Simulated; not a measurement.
# Magnetic state of FeGe2 from several starts

Wanted: the moments of FeGe2 and the energy of each order that was tried.

Main program and level: unnamed code; PBE; plane-wave spin-polarised DFT, collinear, default PAW files, self-consistent single point.

The experiments to compare with:

“Frustration-induced diffusive scattering anomaly and dimension change in rm FeGe2” (2021, arxiv:2108.06882) quotes from earlier work for FeGe2, tetragonal Al2Cu type (bulk crystal): moment (ordered moment per Fe atom, in the basal plane) 1.2 μB [literature value quoted in the introduction; measurement temperature not given, exact …].

In doubt: warnings of the run leave room for a lower electronic state (step 5), so energies may not be the lowest and differences between runs may mislead.

### Step 1. Starting point

It takes space group I4/mcm (No. 140, tetragonal). Conventional cell: a = 5.919 Å, b = 5.919 Å, c = 4.903 Å, α = 90.00°, β = 90.00°, γ = 90.00°. Nearest to Fe lie 2 Fe at 2.45 Å and 8 Ge at 2.55 Å. Nearest to Ge lie 4 Fe at 2.55 Å and 1 Ge at 2.59 Å. Farther neighbours are not listed.

### Step 2. Order 1, typed as ferro ++

A self-consistent run from these starting moments shows which magnetic state they lead to.

All moments start parallel, the simplest order.

input.yaml

```yaml
crystal:
  lattice:
    - [-2.9595565636, 2.9595565636, 2.45140301]
    - [2.9595565636, -2.9595565636, 2.45140301]
    - [2.9595565636, 2.9595565636, -2.45140301]
  atoms:
    - { symbol: Fe, position: [0.75, 0.75, 0.0], spin: 2.8 }
    - { symbol: Fe, position: [0.25, 0.25, 0.0], spin: 2.8 }
    - { symbol: Ge, position: [0.15489261, 0.65489261, 0.80978522] }
    - { symbol: Ge, position: [0.34510739, 0.15489261, 0.5] }
    - { symbol: Ge, position: [0.65489261, 0.84510739, 0.5] }
    - { symbol: Ge, position: [0.84510739, 0.34510739, 0.19021478] }
magnetization:
  spin_polarized: true
kpoints:
  mp_grid: { grid: [10, 10, 10] }
hamiltonian:
  xc: pbe
scf:
  occupations: { method: fermi_dirac, width: 0.05 }
  lower_state_search: "off"
checkpoint:
  write: ground.run
  compress: false
  write_wavefunctions: false
  write_every: 100000
```

Launch:

```bash
> dft run input.yaml --threads 4 --pin off --max-ram 8192MiB --backend cpu --events-out ev --progress --plain --runs-dir out
```

Numbers of over 12 decimals in the logs are rounded to 6 here.

What it wrote:

```text
Engine: dft, aarch64-unknown-linux-gnu
Pseudopotentials: kind: paw
Pseudopotential: Fe, paw, valence charge 16, recommended cutoff 420 eV (normal), Fe.paw
Pseudopotential: Ge, paw, valence charge 14, recommended cutoff 420 eV (normal), Ge.paw
Functional definition: PBE
  parameter kappa = 0.804
  parameter beta = 0.066725
  exchange = pbe_x(kappa = kappa, mu = beta*pi^2/3)
  correlation = pbe_c(beta = beta)
Crystal: 6 atoms, lattice volume = 85.887 Å³
Basis set: ecut = 420 eV, 1657 PW (Γ)
Bands: 57, of which v1, the nominal top of the filled ones, is band 44 counted from 1 (43 counted from 0)
Symmetry: 16 space group operations
Space group: I4/mcm (ITA 140), of the structure as read, at distance tolerance 4.4e-5 Å
Magnetic group: BNS 140.541 (UNI 1201), of the structure as read, at distance tolerance 4.4e-5 Å
k-points: 102 of 1000
Non-local potential: Fe, projectors of the file, l = 0: 3, l = 1: 2, l = 2: 3, l = 3: 1
Non-local potential: Ge, projectors of the file, l = 0: 2, l = 1: 2, l = 2: 3, l = 3: 1
PAW form: soft (Blöchl's): semilocal exchange-correlation on the pseudo side does not see the compensation charge
PAW one-centre angular grid: Fe, 590 points (default); XC on 64 Gauss nodes
PAW one-centre angular grid: Ge, 590 points (default); XC on 64 Gauss nodes
Initial density: superposition of atomic densities (chi_scale 0.1, normalization cell)
Starting moments: Σ|m| = 5.6 μB on 2 of 6 sites
Initial wavefunctions: pseudopotential atomic-orbital guess
Functional: x = pbe(κ = 0.804, μ = 0.219515), c = pbe(β = 0.066725)
SCF iter   1: F=—  HF=-26143.147718 eV  |F-HF|=—  |Δ(HF+E_count)|=         —  Δρ=1.30e-1 (↑2.78e-2 ↓1.30e-1)  dr2=2.31e1  dr2_m=3.80e0  M=2.547 μB ∫|m|=3.106 μB  β_m=0.30  ethr=3.10e-3  ⟨swp⟩=5.3  Hψ=36711  notcnv=0  defer=66
preconditioner: auto → Kerker (q_TF=auto, 2.739 Å⁻¹)  [metal: Δε(μ)=0.005 eV  Ē_g=19.245 eV  σ=0.050 eV  W_gap=0.02  n_scr=34 (ndim 8)  ℏωp=34.0 eV  f_vac=0.000  D(μ)=4.28/eV (n_scr^D=46)]
spin=Collinear: Kerker preconditioning applied to the charge; magnetization (m = ρ↑ − ρ↓) channel mixes plain (no charge-response kernel on spin).
SCF iter   2: F=—  HF=-26141.845047 eV  |F-HF|=—  |Δ(HF+E_count)|=    1.30e0  Δρ=7.33e-2 (↑7.33e-2 ↓2.53e-2)  dr2=3.39e0  dr2_m=9.72e-1  M=3.072 μB ∫|m|=3.828 μB  β_m=0.30  ethr=3.10e-3  ⟨swp⟩=3.0  Hψ=25362  notcnv=0  defer=771
SCF iter   3: F=—  HF=-26141.532816 eV  |F-HF|=—  |Δ(HF+E_count)|=   3.12e-1  Δρ=3.54e-2 (↑3.38e-2 ↓3.54e-2)  dr2=1.94e0  dr2_m=7.31e-1  M=2.830 μB ∫|m|=3.556 μB  β_m=0.30  ethr=3.10e-3  ⟨swp⟩=2.1  Hψ=17189  notcnv=0  defer=684
SCF iter   4: F=—  HF=-26141.195792 eV  |F-HF|=—  |Δ(HF+E_count)|=   3.37e-1  Δρ=2.04e-2 (↑2.04e-2 ↓1.21e-2)  dr2=1.76e-1  dr2_m=1.86e-1  M=2.994 μB ∫|m|=3.780 μB  β_m=1.00  ethr=2.20e-3  ⟨swp⟩=2.3  Hψ=18224  notcnv=0  defer=684
SCF iter   5: F=—  HF=-26141.225868 eV  |F-HF|=—  |Δ(HF+E_count)|=   3.01e-2  Δρ=6.50e-3 (↑6.50e-3 ↓3.76e-3)  dr2=3.43e-2  dr2_m=1.31e-2  M=2.846 μB ∫|m|=3.686 μB  β_m=0.30  ethr=2.01e-4  ⟨swp⟩=2.1  Hψ=16315  notcnv=0  defer=650
SCF iter   6: F=—  HF=-26141.225137 eV  |F-HF|=—  |Δ(HF+E_count)|=   7.31e-4  Δρ=5.54e-3 (↑5.25e-3 ↓5.54e-3)  dr2=1.91e-3  dr2_m=2.19e-2  M=2.784 μB ∫|m|=3.604 μB  β_m=0.30  ethr=3.89e-5  ⟨swp⟩=2.6  Hψ=20789  notcnv=0  defer=650
Mixer restart at iter 6: flushing history
spin-set hold released at iteration 6 (site moments contracting): the magnetisation degrees of freedom join the quasi-Newton model from the next iteration; the mixer history was flushed
SCF iter   7: F=—  HF=-26141.235241 eV  |F-HF|=—  |Δ(HF+E_count)|=   1.01e-2  Δρ=6.44e-3 (↑4.99e-3 ↓6.44e-3)  dr2=2.26e-3  dr2_m=2.52e-2  M=2.738 μB ∫|m|=3.537 μB  β_m=0.48  ethr=2.17e-6  ⟨swp⟩=2.0  Hψ=19875  notcnv=0  defer=650
SCF iter   8: F=—  HF=-26141.264472 eV  |F-HF|=—  |Δ(HF+E_count)|=   2.92e-2  Δρ=8.58e-3 (↑8.58e-3 ↓8.06e-4)  dr2=5.49e-2  dr2_m=1.46e-2  M=2.616 μB ∫|m|=3.341 μB  β_m=0.60  ethr=2.17e-6  ⟨swp⟩=2.5  Hψ=22309  notcnv=0  defer=650
SCF iter   9: F=—  HF=-26141.269772 eV  |F-HF|=—  |Δ(HF+E_count)|=   5.30e-3  Δρ=6.37e-3 (↑5.68e-4 ↓6.37e-3)  dr2=4.30e-2  dr2_m=7.63e-3  M=2.462 μB ∫|m|=3.113 μB  β_m=0.63  ethr=2.17e-6  ⟨swp⟩=2.5  Hψ=22818  notcnv=0  defer=650
SCF iter  10: F=—  HF=-26141.267133 eV  |F-HF|=—  |Δ(HF+E_count)|=   2.64e-3  Δρ=1.53e-3 (↑7.30e-4 ↓1.53e-3)  dr2=1.14e-3  dr2_m=8.68e-4  M=2.456 μB ∫|m|=3.090 μB  β_m=0.60  ethr=2.17e-6  ⟨swp⟩=2.1  Hψ=23633  notcnv=0  defer=596
SCF iter  11: F=—  HF=-26141.266612 eV  |F-HF|=—  |Δ(HF+E_count)|=   5.21e-4  Δρ=4.98e-4 (↑4.98e-4 ↓2.18e-4)  dr2=7.10e-5  dr2_m=8.67e-5  M=2.452 μB ∫|m|=3.080 μB  β_m=0.78  ethr=1.30e-6  ⟨swp⟩=2.0  Hψ=18496  notcnv=0  defer=596
SCF iter  12: F=—  HF=-26141.266617 eV  |F-HF|=—  |Δ(HF+E_count)|=   4.78e-6  Δρ=9.91e-5 (↑9.89e-5 ↓9.91e-5)  dr2=4.83e-6  dr2_m=6.76e-6  M=2.446 μB ∫|m|=3.071 μB  β_m=0.89  ethr=8.07e-8  ⟨swp⟩=2.0  Hψ=17775  notcnv=0  defer=596
SCF iter  13: F=—  HF=-26141.266620 eV  |F-HF|=—  |Δ(HF+E_count)|=   3.54e-6  Δρ=9.36e-5 (↑5.76e-5 ↓9.36e-5)  dr2=2.13e-5  dr2_m=3.48e-7  M=2.444 μB ∫|m|=3.067 μB  β_m=0.89  ethr=5.49e-9  ⟨swp⟩=2.0  Hψ=20106  notcnv=0  defer=596
SCF iter  14: F=—  HF=-26141.266619 eV  |F-HF|=—  |Δ(HF+E_count)|=   1.64e-6  Δρ=1.74e-5 (↑1.74e-5 ↓1.32e-5)  dr2=8.40e-7  dr2_m=8.47e-9  M=2.444 μB ∫|m|=3.067 μB  β_m=0.74  ethr=5.49e-9  ⟨swp⟩=2.0  Hψ=12672  notcnv=0  defer=596
iter 15 met the thresholds in force, and the SCF goes on: an eigenvalue changes by 0.87 meV, over its tolerance of 0.50 meV (output.eigenvalues, Limitations)
SCF iter  15: F=-26141.266619 eV  HF=-26141.266619 eV  |F-HF|=3.43e-8  |Δ(HF+E_count)|=   8.09e-8  Δρ=5.48e-6 (↑3.02e-6 ↓5.48e-6)  dr2=5.05e-8  dr2_m=2.02e-9  M=2.444 μB ∫|m|=3.067 μB  β_m=0.87  ethr=1.14e-10  ⟨swp⟩=2.0  Hψ=31179  notcnv=0
SCF iter  16: F=-26141.266619 eV  HF=-26141.266619 eV  |F-HF|=1.20e-10  |Δ(HF+E_count)|=   1.15e-9  Δρ=1.16e-6 (↑6.40e-7 ↓1.16e-6)  dr2=9.84e-10  dr2_m=4.69e-10  M=2.444 μB ∫|m|=3.067 μB  ethr=5.74e-11  ⟨swp⟩=1.0  Hψ=24140  notcnv=0
SCF 1 converged in 16 iterations: F = -26141.266619 eV  dr2 = 9.84e-10
  greatest PAW one-centre occupation: 1.001 electrons in one spin orbital (limit 2), on the Fe atom at site 1 (counted from 0), in its partial waves of l = 1
SCF converged after 16 iterations
an eigenvalue changed by more than its tolerance at an iteration that met the thresholds in force, so the SCF went on 1 time: the last check found none over its tolerance
Magnetization: 2.4440 μB (45.2220 up, 42.7780 down)
Absolute magnetization: 3.0693 μB (∫|ρ↑−ρ↓|, with the PAW one-centre terms)
Spin contamination: 0.1181 ħ² per cell (⟨S²⟩ above its minimum at these occupations)
Per-site moments (μB) at R_I (Å): [(1.350384, 1.011203741625), (1.350384, 1.011203741625), (-0.040589, 1.052939), (-0.040589, 1.052939), (-0.040589, 1.052939), (-0.040589, 1.052939)]
Free energy (F): -26141.266619 eV
Harris-Foulkes:  -26141.266619 eV  (|F-HF|=1.20e-10)
Internal energy: -26141.243071 eV  (E = F + TS)
E sigma→0 (E₀):  -26141.254845 eV
Entropy (-TS):   -0.023548 eV (-3.925 meV/atom)
Fermi energy:    15.155470 eV
--- Per-component energies (eV) ---
  E_band       = -771.535044
  E_kinetic    = 1156.683680
  E_local      = -12701.292905  (includes V_loc(G=0)·N_el)
  E_nonlocal   = 2106.292272
  E_hartree    = 5539.292426
  E_xc         = -542.165353
  E_vxc        = -567.756693  (∫ρ·V_xc dr)
  E_paw        = -10809.231436  (= ΣΔE_a)
  E_vpaw       = -1844.049622  (= ΣTr[D̂ρ^β])
  E_aug_tail   = 0.002564  (compensation charges beyond the density's cutoff)
  E_ewald      = -10890.824319
  E_smearing   = -0.023548  (= −TS)
  E_closure    = -0.000000  (closes the sum)
  Σ components = -26141.266619   (vs F -26141.266619, Δ=0.00e0)
```

Wall time 29 s (4 threads of Arm Neoverse V1, shared host); peak memory 0.91 GiB.

In the SCF lines HF is the Harris–Foulkes energy and dr2 the Hartree energy of the density residual, in eV; the loop may stop once dr2 is under the threshold and the program's other checks hold. Hψ counts applications of the Hamiltonian.

Site moment by atom:

```
atom  site moment (μB)
 Fe1              1.35
 Fe2              1.35
 Ge3             -0.04
 Ge4             -0.04
 Ge5             -0.04
 Ge6             -0.04
```

The run ends ferromagnetic, with moments up to 1.35 μB.

### Step 3. Run 2 (antiferro q=(1/2,1/2,1/2) +−+−)

Wavevectors q are in fractions of the reciprocal vectors of the first cell as typed.

Opposed moments come next; the k mesh has the same density, so that energies compare.

This order needs a doubled cell of 12 atoms.

input.yaml, the sections that differ from step 2:

```yaml
crystal:
  lattice:
    - [-5.9191131272, 5.9191131272, 4.90280602]
    - [0.0, 0.0, 4.90280602]
    - [0.0, 5.9191131272, 0.0]
  atoms:
    - { symbol: Fe, position: [0.0, 0.75, 0.0], spin: 2.8 }
    - { symbol: Fe, position: [0.5, 0.75, 0.0], spin: -2.8 }
    - { symbol: Fe, position: [0.0, 0.25, 0.0], spin: 2.8 }
    - { symbol: Fe, position: [0.5, 0.25, 0.0], spin: -2.8 }
    - { symbol: Ge, position: [0.34510739, 0.65489261, 0.80978522] }
    - { symbol: Ge, position: [0.84510739, 0.65489261, 0.80978522] }
    - { symbol: Ge, position: [0.84510739, 0.15489261, 0.5] }
    - { symbol: Ge, position: [0.34510739, 0.15489261, 0.5] }
    - { symbol: Ge, position: [0.65489261, 0.84510739, 0.5] }
    - { symbol: Ge, position: [0.15489261, 0.84510739, 0.5] }
    - { symbol: Ge, position: [0.15489261, 0.34510739, 0.19021478] }
    - { symbol: Ge, position: [0.65489261, 0.34510739, 0.19021478] }
kpoints:
  mp_grid: { grid: [5, 10, 10] }
# magnetization, hamiltonian, scf, checkpoint: as in step 2
```

What it wrote:

```text
[...]
Crystal: 12 atoms, lattice volume = 171.774 Å³
Basis set: ecut = 420 eV, 3357 PW (Γ)
Bands: 113, of which v1, the nominal top of the filled ones, is band 88 counted from 1 (87 counted from 0)
Symmetry: 16 space group operations
[...]
k-points: 63 of 500
[...]
Starting moments: Σ|m| = 11.2 μB on 4 of 12 sites
Starting magnetic order: antiferromagnet; a translation exchanges its spin sublattices: spin-degenerate at every k-point
[...]
SCF iter   1: F=—  HF=-52286.444209 eV  |F-HF|=—  |Δ(HF+E_count)|=         —  Δρ=9.22e-2 (↑9.22e-2 ↓9.22e-2)  dr2=4.55e1  dr2_m=7.26e0  M=0.000 μB ∫|m|=6.256 μB  β_m=0.30  ethr=3.10e-3  ⟨swp⟩=4.3  Hψ=21492  notcnv=0  defer=208
[...]
SCF iter  14: F=-52282.629748 eV  HF=-52282.629748 eV  |F-HF|=9.82e-8  |Δ(HF+E_count)|=   3.02e-6  Δρ=2.96e-6 (↑2.96e-6 ↓2.96e-6)  dr2=7.34e-8  dr2_m=2.74e-9  M=0.000 μB ∫|m|=6.770 μB  ethr=5.68e-11  ⟨swp⟩=2.0  Hψ=19286  notcnv=0
SCF 1 converged in 14 iterations: F = -52282.629748 eV  dr2 = 7.34e-8
[...]
SCF converged after 14 iterations
Magnetization: 0.0000 μB (88.0000 up, 88.0000 down)
Absolute magnetization: 6.7813 μB (∫|ρ↑−ρ↓|, with the PAW one-centre terms)
[...]
Per-site moments (μB) at R_I (Å): [(1.520130, 1.011203741625), (-1.520130, 1.011203741625), (1.520130, 1.011203741625), (-1.520130, 1.011203741625), (1.6342864282062162e-16, 1.052939), (2.0827336452802357e-16, 1.052939), (3.955680107657044e-17, 1.052939), (-1.650846271364005e-17, 1.052939), (-1.549994333663788e-17, 1.052939), (1.7312463493036093e-17, 1.052939), (1.6283208382269774e-16, 1.052939), (-2.258812578889393e-16, 1.052939)]
Free energy (F): -52282.629748 eV
[...]
Internal energy: -52282.601419 eV  (E = F + TS)
E sigma→0 (E₀):  -52282.615583 eV
Entropy (-TS):   -0.028328 eV (-2.361 meV/atom)
Fermi energy:    15.142273 eV
[...]
```

Run time: 32 s. Hardware: 4 threads; peak memory 1.7 GiB; 2.1 min of CPU time.

Site moment by atom:

```
atom  site moment (μB)
 Fe1              1.52
 Fe2             -1.52
 Fe3              1.52
 Fe4             -1.52
 Ge5              0.00
 Ge6              0.00
 Ge7              0.00
 Ge8              0.00
 Ge9              0.00
Ge10              0.00
Ge11              0.00
Ge12              0.00
```

The run ends antiferromagnetic, with moments up to 1.52 μB, 8.04 meV an atom below the first run in free energy.

### Step 4. Order 3, typed as antiferro q=(0,0,1/2) +−−+

The density is converged from the given moments; the state reached depends on that start.

The cell is doubled to 12 atoms to hold this order.

This run holds the same structure in another cell (a 9.701 → 4.850 Å, b 4.903 → 4.850 Å, c 5.919 → 9.701 Å, α 90.0 → 104.8°, β 52.4 → 104.8°, γ 59.6 → 119.3°).

input.yaml

```yaml
crystal:
  lattice:
    - [-2.9595565636, 2.9595565636, 2.45140301]
    - [2.9595565636, -2.9595565636, 2.45140301]
    - [5.9191131272, 5.9191131272, -4.90280602]
  atoms:
    - { symbol: Fe, position: [0.75, 0.75, 0.0], spin: 2.8 }
    - { symbol: Fe, position: [0.75, 0.75, 0.5], spin: -2.8 }
    - { symbol: Fe, position: [0.25, 0.25, 0.0], spin: -2.8 }
    - { symbol: Fe, position: [0.25, 0.25, 0.5], spin: 2.8 }
    - { symbol: Ge, position: [0.15489261, 0.65489261, 0.40489261] }
    - { symbol: Ge, position: [0.15489261, 0.65489261, 0.90489261] }
    - { symbol: Ge, position: [0.34510739, 0.15489261, 0.25] }
    - { symbol: Ge, position: [0.34510739, 0.15489261, 0.75] }
    - { symbol: Ge, position: [0.65489261, 0.84510739, 0.25] }
    - { symbol: Ge, position: [0.65489261, 0.84510739, 0.75] }
    - { symbol: Ge, position: [0.84510739, 0.34510739, 0.09510739] }
    - { symbol: Ge, position: [0.84510739, 0.34510739, 0.59510739] }
magnetization:
  spin_polarized: true
kpoints:
  mp_grid: { grid: [10, 10, 5] }
hamiltonian:
  xc: pbe
scf:
  occupations: { method: fermi_dirac, width: 0.05 }
  lower_state_search: "off"
checkpoint:
  write: ground.run
  compress: false
  write_wavefunctions: false
  write_every: 100000
```

What it wrote:

```text
[...]
Crystal: 12 atoms, lattice volume = 171.774 Å³
Basis set: ecut = 420 eV, 3339 PW (Γ)
Bands: 113, of which v1, the nominal top of the filled ones, is band 88 counted from 1 (87 counted from 0)
Symmetry: 8 space group operations
[...]
k-points: 93 of 500
[...]
Starting moments: Σ|m| = 11.2 μB on 4 of 12 sites
[...]
Free energy (F): -52281.828164 eV
[...]
Internal energy: -52281.687712 eV  (E = F + TS)
E sigma→0 (E₀):  -52281.757938 eV
Entropy (-TS):   -0.140452 eV (-11.704 meV/atom)
Fermi energy:    15.016165 eV
[...]
[key lines of the parts left out:]
SCF converged after 23 iterations
Magnetization: 0.0000 μB (88.0000 up, 88.0000 down)
```

Run time: 59 s. Hardware: 4 threads; peak memory 2.2 GiB; 3.9 min of CPU time.

Site moment by atom:

```
atom  site moment (μB)
 Fe1             0.335
 Fe2            -0.335
 Fe3            -0.335
 Fe4             0.335
 Ge5             0.000
 Ge6             0.000
 Ge7             0.000
 Ge8             0.000
 Ge9             0.000
Ge10             0.000
Ge11             0.000
Ge12             0.000
```

The run ends antiferromagnetic, with moments up to 0.335 μB, 58.8 meV an atom above the first run in free energy.

### Step 5. Order 4, typed as antiferro +−

input.yaml, the sections that differ from step 4:

```yaml
crystal:
  lattice:
    - [-2.9595565636, 2.9595565636, 2.45140301]
    - [2.9595565636, -2.9595565636, 2.45140301]
    - [2.9595565636, 2.9595565636, -2.45140301]
  atoms:
    - { symbol: Fe, position: [0.75, 0.75, 0.0], spin: 2.8 }
    - { symbol: Fe, position: [0.25, 0.25, 0.0], spin: -2.8 }
    - { symbol: Ge, position: [0.15489261, 0.65489261, 0.80978522] }
    - { symbol: Ge, position: [0.34510739, 0.15489261, 0.5] }
    - { symbol: Ge, position: [0.65489261, 0.84510739, 0.5] }
    - { symbol: Ge, position: [0.84510739, 0.34510739, 0.19021478] }
kpoints:
  mp_grid: { grid: [10, 10, 10] }
# magnetization, hamiltonian, scf, checkpoint: as in step 4
```

What it wrote:

```text
[...]
Crystal: 6 atoms, lattice volume = 85.887 Å³
Basis set: ecut = 420 eV, 1657 PW (Γ)
Bands: 57, of which v1, the nominal top of the filled ones, is band 44 counted from 1 (43 counted from 0)
Symmetry: 8 space group operations
[...]
k-points: 102 of 1000 (time reversal used)
[...]
Starting moments: Σ|m| = 5.6 μB on 2 of 6 sites
[...]
Per-site moments (μB) at R_I (Å): [(1.097396, 1.011203741625), (-1.097393, 1.011203741625), (-1.5717806772545064e-7, 1.052939), (-1.5717806776481827e-7, 1.052939), (-1.5717806769749241e-7, 1.052939), (-1.5717806750807904e-7, 1.052939)]
Free energy (F): -26140.950016 eV
[...]
Internal energy: -26140.902095 eV  (E = F + TS)
E sigma→0 (E₀):  -26140.926056 eV
Entropy (-TS):   -0.047921 eV (-7.987 meV/atom)
Fermi energy:    15.035769 eV
[...]
[key lines of the parts left out:]
SCF converged after 23 iterations
Magnetization: 0.0000 μB (44.0000 up, 44.0000 down)
```

The job ended after 61 s (4 threads; peak memory 0.91 GiB).

The run ends antiferromagnetic, with moments up to 1.10 μB, 52.8 meV an atom above the first run in free energy.

### Step 6. Start 5: antiferro q=(0,0,1/2) +−+−

The cell is doubled to 12 atoms to hold this order.

input.yaml

```yaml
crystal:
  lattice:
    - [-2.9595565636, 2.9595565636, 2.45140301]
    - [2.9595565636, -2.9595565636, 2.45140301]
    - [5.9191131272, 5.9191131272, -4.90280602]
  atoms:
    - { symbol: Fe, position: [0.75, 0.75, 0.0], spin: 2.8 }
    - { symbol: Fe, position: [0.75, 0.75, 0.5], spin: -2.8 }
    - { symbol: Fe, position: [0.25, 0.25, 0.0], spin: 2.8 }
    - { symbol: Fe, position: [0.25, 0.25, 0.5], spin: -2.8 }
    - { symbol: Ge, position: [0.15489261, 0.65489261, 0.40489261] }
    - { symbol: Ge, position: [0.15489261, 0.65489261, 0.90489261] }
    - { symbol: Ge, position: [0.34510739, 0.15489261, 0.25] }
    - { symbol: Ge, position: [0.34510739, 0.15489261, 0.75] }
    - { symbol: Ge, position: [0.65489261, 0.84510739, 0.25] }
    - { symbol: Ge, position: [0.65489261, 0.84510739, 0.75] }
    - { symbol: Ge, position: [0.84510739, 0.34510739, 0.09510739] }
    - { symbol: Ge, position: [0.84510739, 0.34510739, 0.59510739] }
magnetization:
  spin_polarized: true
kpoints:
  mp_grid: { grid: [10, 10, 5] }
hamiltonian:
  xc: pbe
scf:
  occupations: { method: fermi_dirac, width: 0.05 }
  lower_state_search: "off"
checkpoint:
  write: ground.run
  compress: false
  write_wavefunctions: false
  write_every: 100000
```

What it wrote:

```text
[...]
Crystal: 12 atoms, lattice volume = 171.774 Å³
Basis set: ecut = 420 eV, 3339 PW (Γ)
Bands: 113, of which v1, the nominal top of the filled ones, is band 88 counted from 1 (87 counted from 0)
Symmetry: 8 space group operations
[...]
k-points: 93 of 500
[...]
Starting moments: Σ|m| = 11.2 μB on 4 of 12 sites
[...]
Free energy (F): -52282.627624 eV
[...]
Internal energy: -52282.598780 eV  (E = F + TS)
E sigma→0 (E₀):  -52282.613202 eV
Entropy (-TS):   -0.028844 eV (-2.404 meV/atom)
Fermi energy:    15.152450 eV
[...]
[key lines of the parts left out:]
SCF converged after 15 iterations
Magnetization: 0.0000 μB (88.0000 up, 88.0000 down)
```

It took 39 s on 4 threads; peak memory 2.2 GiB.

The run ends antiferromagnetic, with moments up to 1.44 μB, 7.87 meV an atom below the first run in free energy.

[end of part 1 of 2]

[Logs and program files are shortened in this print: banners, set-up blocks, solver, clock and traceback lines can be left out without a mark of their own.]

[Logs are printed without paths, hosts, clocks, repeated set-up lines and the standing remarks that a program may print on its own settings, such as how far it seeks lower states.]

[Hosts, paths, dates, database ids (printed as entryN), source tags and the programs' standing remarks are cut or masked in the printed files.]

[Where a cell is said to come from a database of computed structures, the database is the Materials Project.]
